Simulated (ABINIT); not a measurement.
# AlAs (F-43m): a self-consistent loop beyond G0W0, cycle by cycle, part 2 of 2

Wanted: G0W0 and self-consistent gaps of AlAs (F-43m), with the cost of the cycles.

ABINIT 10.8.3; LDA and many-body steps on it, plane waves. Known limits of the many-body steps: not at the basis limit; exchange with frozen shells missing; no spin-orbit coupling; coarse k mesh.

So far. Step 5 (evGW0, cycle 1): Against G0W0 in ABINIT (4×4×4 mesh, 39 bands, screening to 106.1 eV, Godby-Needs plasmon pole), the gap moves by +0.223 eV. This first cycle still uses the starting levels; it takes the full correction, at all points of the mesh, and its linearised value is 2.200 eV. Step 6 (evGW0, cycle 2): Against the cycle before, the gap moves by −0.109 eV.

### 7. evGW0, cycle 3

Level of this step: evGW0 on LDA, plane waves, norm-conserving pseudopotentials (ABINIT).

Contents of run.abi:

```
acell 3*1.0 Angstrom
rprim 
  -0.000000000000 2.830400000000 2.830400000000
  2.830400000000 0.000000000000 2.830400000000
  2.830400000000 2.830400000000 0.000000000000
ntypat 2
znucl 13 33
natom 2
typat 1 2
xred 
  0.000000000000 0.000000000000 0.000000000000
  0.250000000000 0.250000000000 0.250000000000
pp_dirpath "pseudos"
pseudos "Al.upf, As.upf"
ecut 34
ngkpt 4 4 4
nshiftk 1
shiftk 0 0 0
kptopt 1
chksymbreak 0
istwfk *1
occopt 1
irdwfk 1
optdriver 4
nband 39
gwcalctyp 10
ecutsigx 34
symsigma 1
nkptgw 8
kptgw 
  0.0000000000 0.0000000000 0.0000000000
  0.2500000000 0.0000000000 0.0000000000
  0.5000000000 0.0000000000 0.0000000000
  0.2500000000 0.2500000000 0.0000000000
  0.5000000000 0.2500000000 0.0000000000
  -0.2500000000 0.2500000000 0.0000000000
  0.5000000000 0.5000000000 0.0000000000
  -0.2500000000 0.5000000000 0.2500000000
bdgw 
  1 13
  1 13
  1 13
  1 13
  1 13
  1 13
  1 13
  1 13
ecuteps 3.9
irdscr 1
ppmodel 1
irdqps 1
indata_prefix "in"
outdata_prefix "out"
tmpdata_prefix "tmp"
```

On the command line:

```sh
OMP_NUM_THREADS=1 mpirun -n 4 abinit run.abi > log
```

Numbers of over 12 decimals in the logs are rounded to 6 here.

The log of the run:

```text
.Version 10.8.3 of ABINIT. v10.8.2 released Aug 2026.

 Symmetries : space group F-4 3 m (#216); Bravais cF (face-center cubic)
[... echo of the input left out ...]
== DATASET  1 ==================================================================
-   mpi_nproc: 4, omp_nthreads: 1 (-1 if OMP is not activated)

--- !DatasetInfo
iteration_state: {dtset: 1, }
dimensions: {natom: 2, nkpt: 8, mband: 39, nsppol: 1, nspinor: 1, nspden: 1, mpw: 2914, }
cutoff_energies: {ecut:  34.0, pawecutdg:  -1.0, }
[...]
.  kptgw no:  3; Maximum DeltaE = (   0.152   0.061) for band index:  2
[...]
.  kptgw no:  7; Maximum DeltaE = (   0.130   0.146) for band index:  5
.  kptgw no:  8; Maximum DeltaE = (   0.121   0.070) for band index:  1

== END DATASET(S) ==============================================================
================================================================================

 -outvars: echo values of variables after computation  --------
           etotal      0.0000000000E+00
            nband          39
             nkpt           8
          spgroup         216
 [... the other variables as echoed above ...]

 Calculation completed.
```

Wall time 25 s (4 MPI ranks of Intel Xeon Platinum 8375C at 2.90GHz (Ice Lake), shared host); peak memory 0.9 GiB; 100 s of CPU time.

This step gave:

```yaml
quasiparticle_gap_on_the_mesh: 2.325 eV
gap_of_the_density_functional_on_the_mesh: 1.351 eV
k_of_the_valence_top: 0, 0, 0
k_of_the_conduction_bottom: 0.5, 0.5, 0
least_direct_quasiparticle_gap_on_the_computed_points: 3.019 eV
```

Against the cycle before, the gap moves by +0.011 eV.

### 8. evGW0, cycle 4

run.abi is that of step 7.

The log of the run:

```text
.Version 10.8.3 of ABINIT. v10.8.2 released Aug 2026.

 Symmetries : space group F-4 3 m (#216); Bravais cF (face-center cubic)
[... echo of the input left out ...]
== DATASET  1 ==================================================================
-   mpi_nproc: 4, omp_nthreads: 1 (-1 if OMP is not activated)

--- !DatasetInfo
iteration_state: {dtset: 1, }
dimensions: {natom: 2, nkpt: 8, mband: 39, nsppol: 1, nspinor: 1, nspden: 1, mpw: 2914, }
cutoff_energies: {ecut:  34.0, pawecutdg:  -1.0, }
[...]
.  kptgw no:  3; Maximum DeltaE = (  -0.049   0.072) for band index:  4
[...]
.  kptgw no:  7; Maximum DeltaE = (   0.003   0.110) for band index:  1
.  kptgw no:  8; Maximum DeltaE = (  -0.069   0.053) for band index:  4

== END DATASET(S) ==============================================================
================================================================================

 -outvars: echo values of variables after computation  --------
           etotal      0.0000000000E+00
            nband          39
             nkpt           8
          spgroup         216
 [... the other variables as echoed above ...]

 Calculation completed.
```

It took 25 s on 4 MPI ranks; peak memory 0.9 GiB; 1.7 min of CPU time.

Numbers from this step:

* quasiparticle gap on the mesh: 2.323 eV
* gap of the density functional on the mesh: 1.351 eV
* k of the valence top: 0, 0, 0
* k of the conduction bottom: 0.5, 0.5, 0
* least direct quasiparticle gap on the computed points: 3.016 eV

Against the cycle before, the gap moves by −0.002 eV.

### 9. The runs together

Times are wall times on 4 MPI ranks of Intel Xeon Platinum 8375C at 2.90GHz (Ice Lake), shared host, good to a factor of about two. A run's time includes the screening step that it read.

```
           run   mesh  bands  screening cutoff (eV)  DFT gap (eV)  gap on the mesh (eV)  direct (eV)  ε∞ used  time
          G0W0  4×4×4     39                  106.1         1.351                 2.200        2.879    15.76  11 s
evGW0, cycle 1  4×4×4     39                  106.1         1.351                 2.423        3.158    15.76  33 s
evGW0, cycle 2  4×4×4     39                  106.1         1.351                 2.314        3.000    15.76  35 s
evGW0, cycle 3  4×4×4     39                  106.1         1.351                 2.325        3.019    15.76  32 s
evGW0, cycle 4  4×4×4     39                  106.1         1.351                 2.323        3.016    15.76  33 s
```

### 10. Outcome

| Property | Result |
| --- | --- |
| G0W0 | 2.200 eV |
| evGW0, cycle 1 | 2.423 eV |
| evGW0, cycle 2 | 2.314 eV |
| evGW0, cycle 3 | 2.325 eV |
| evGW0, cycle 4 | 2.323 eV |
| known limits | not at the basis limit; exchange with frozen shells missing; no spin-orbit coupling; coarse k mesh |

Only the bands that the input lists are updated; the others, empty or deep, keep the functional's energies or take a rigid shift. evGW0 ends at 2.32 eV, +0.12 eV from G0W0, after 4 cycles that took 1.7 min beside the first screening; the last moved the gap by 0.002 eV. The first cycle of evGW0 takes the full correction, without the factor Z, so it overshoots the one-shot value. Against experiment, by evGW0, cycle 4: the direct gap of 3.02 eV lies −0.002 eV from the measured 3.018 eV (direct, 300 K, quoted 2023). An exciton line or allowed optical edge lies below the quasiparticle gap by the binding energy; a forbidden edge can push the onset above it. These are gaps on the mesh, at modest bands and cutoff. The calculation has static nuclei and no excitons; a measured gap holds zero-point and thermal motion, which mostly lowers it. Bands and cutoff are finite, so the gap is not at the basis limit. The miss can reach some tenths of an eV and take either sign; the mesh is an error of its own. The 4×4×4 mesh is coarse for this cell, which bears on the long-range parts of exchange and screening. The norm-conserving file of at least one element keeps a d shell over frozen s and p shells of the same row. Exchange with those shells is missing from the self-energy, an error of 0.3 to 0.9 eV in cases checked, whose sign depends on which edge lies on those atoms. The many-body steps are scalar-relativistic: spin-orbit coupling is not in them.

[Paths, hosts, dates, memory and timing lines, banners, echoed tables and standing remarks are left out of the program output.]

[Logs are printed without paths, hosts, clocks, repeated set-up lines and the standing remarks that a program may print on its own settings, such as how far it seeks lower states.]

[Runs of the session that timed out or met a known fault of the program may be left out.]

[Hosts, paths, dates, database ids (printed as entryN), source tags and the programs' standing remarks are cut or masked in the printed files.]

[G0W0 gaps are taken among the corrected bands and points alone; a level outside them can change the order at an edge.]

[Where the unnamed code stands beside ABINIT at settings called matched, ABINIT's density can come from a denser mesh and the files from another edition; pairs whose starting gaps differed by over 0.03 eV were left out, so agreement reads better than it is.]
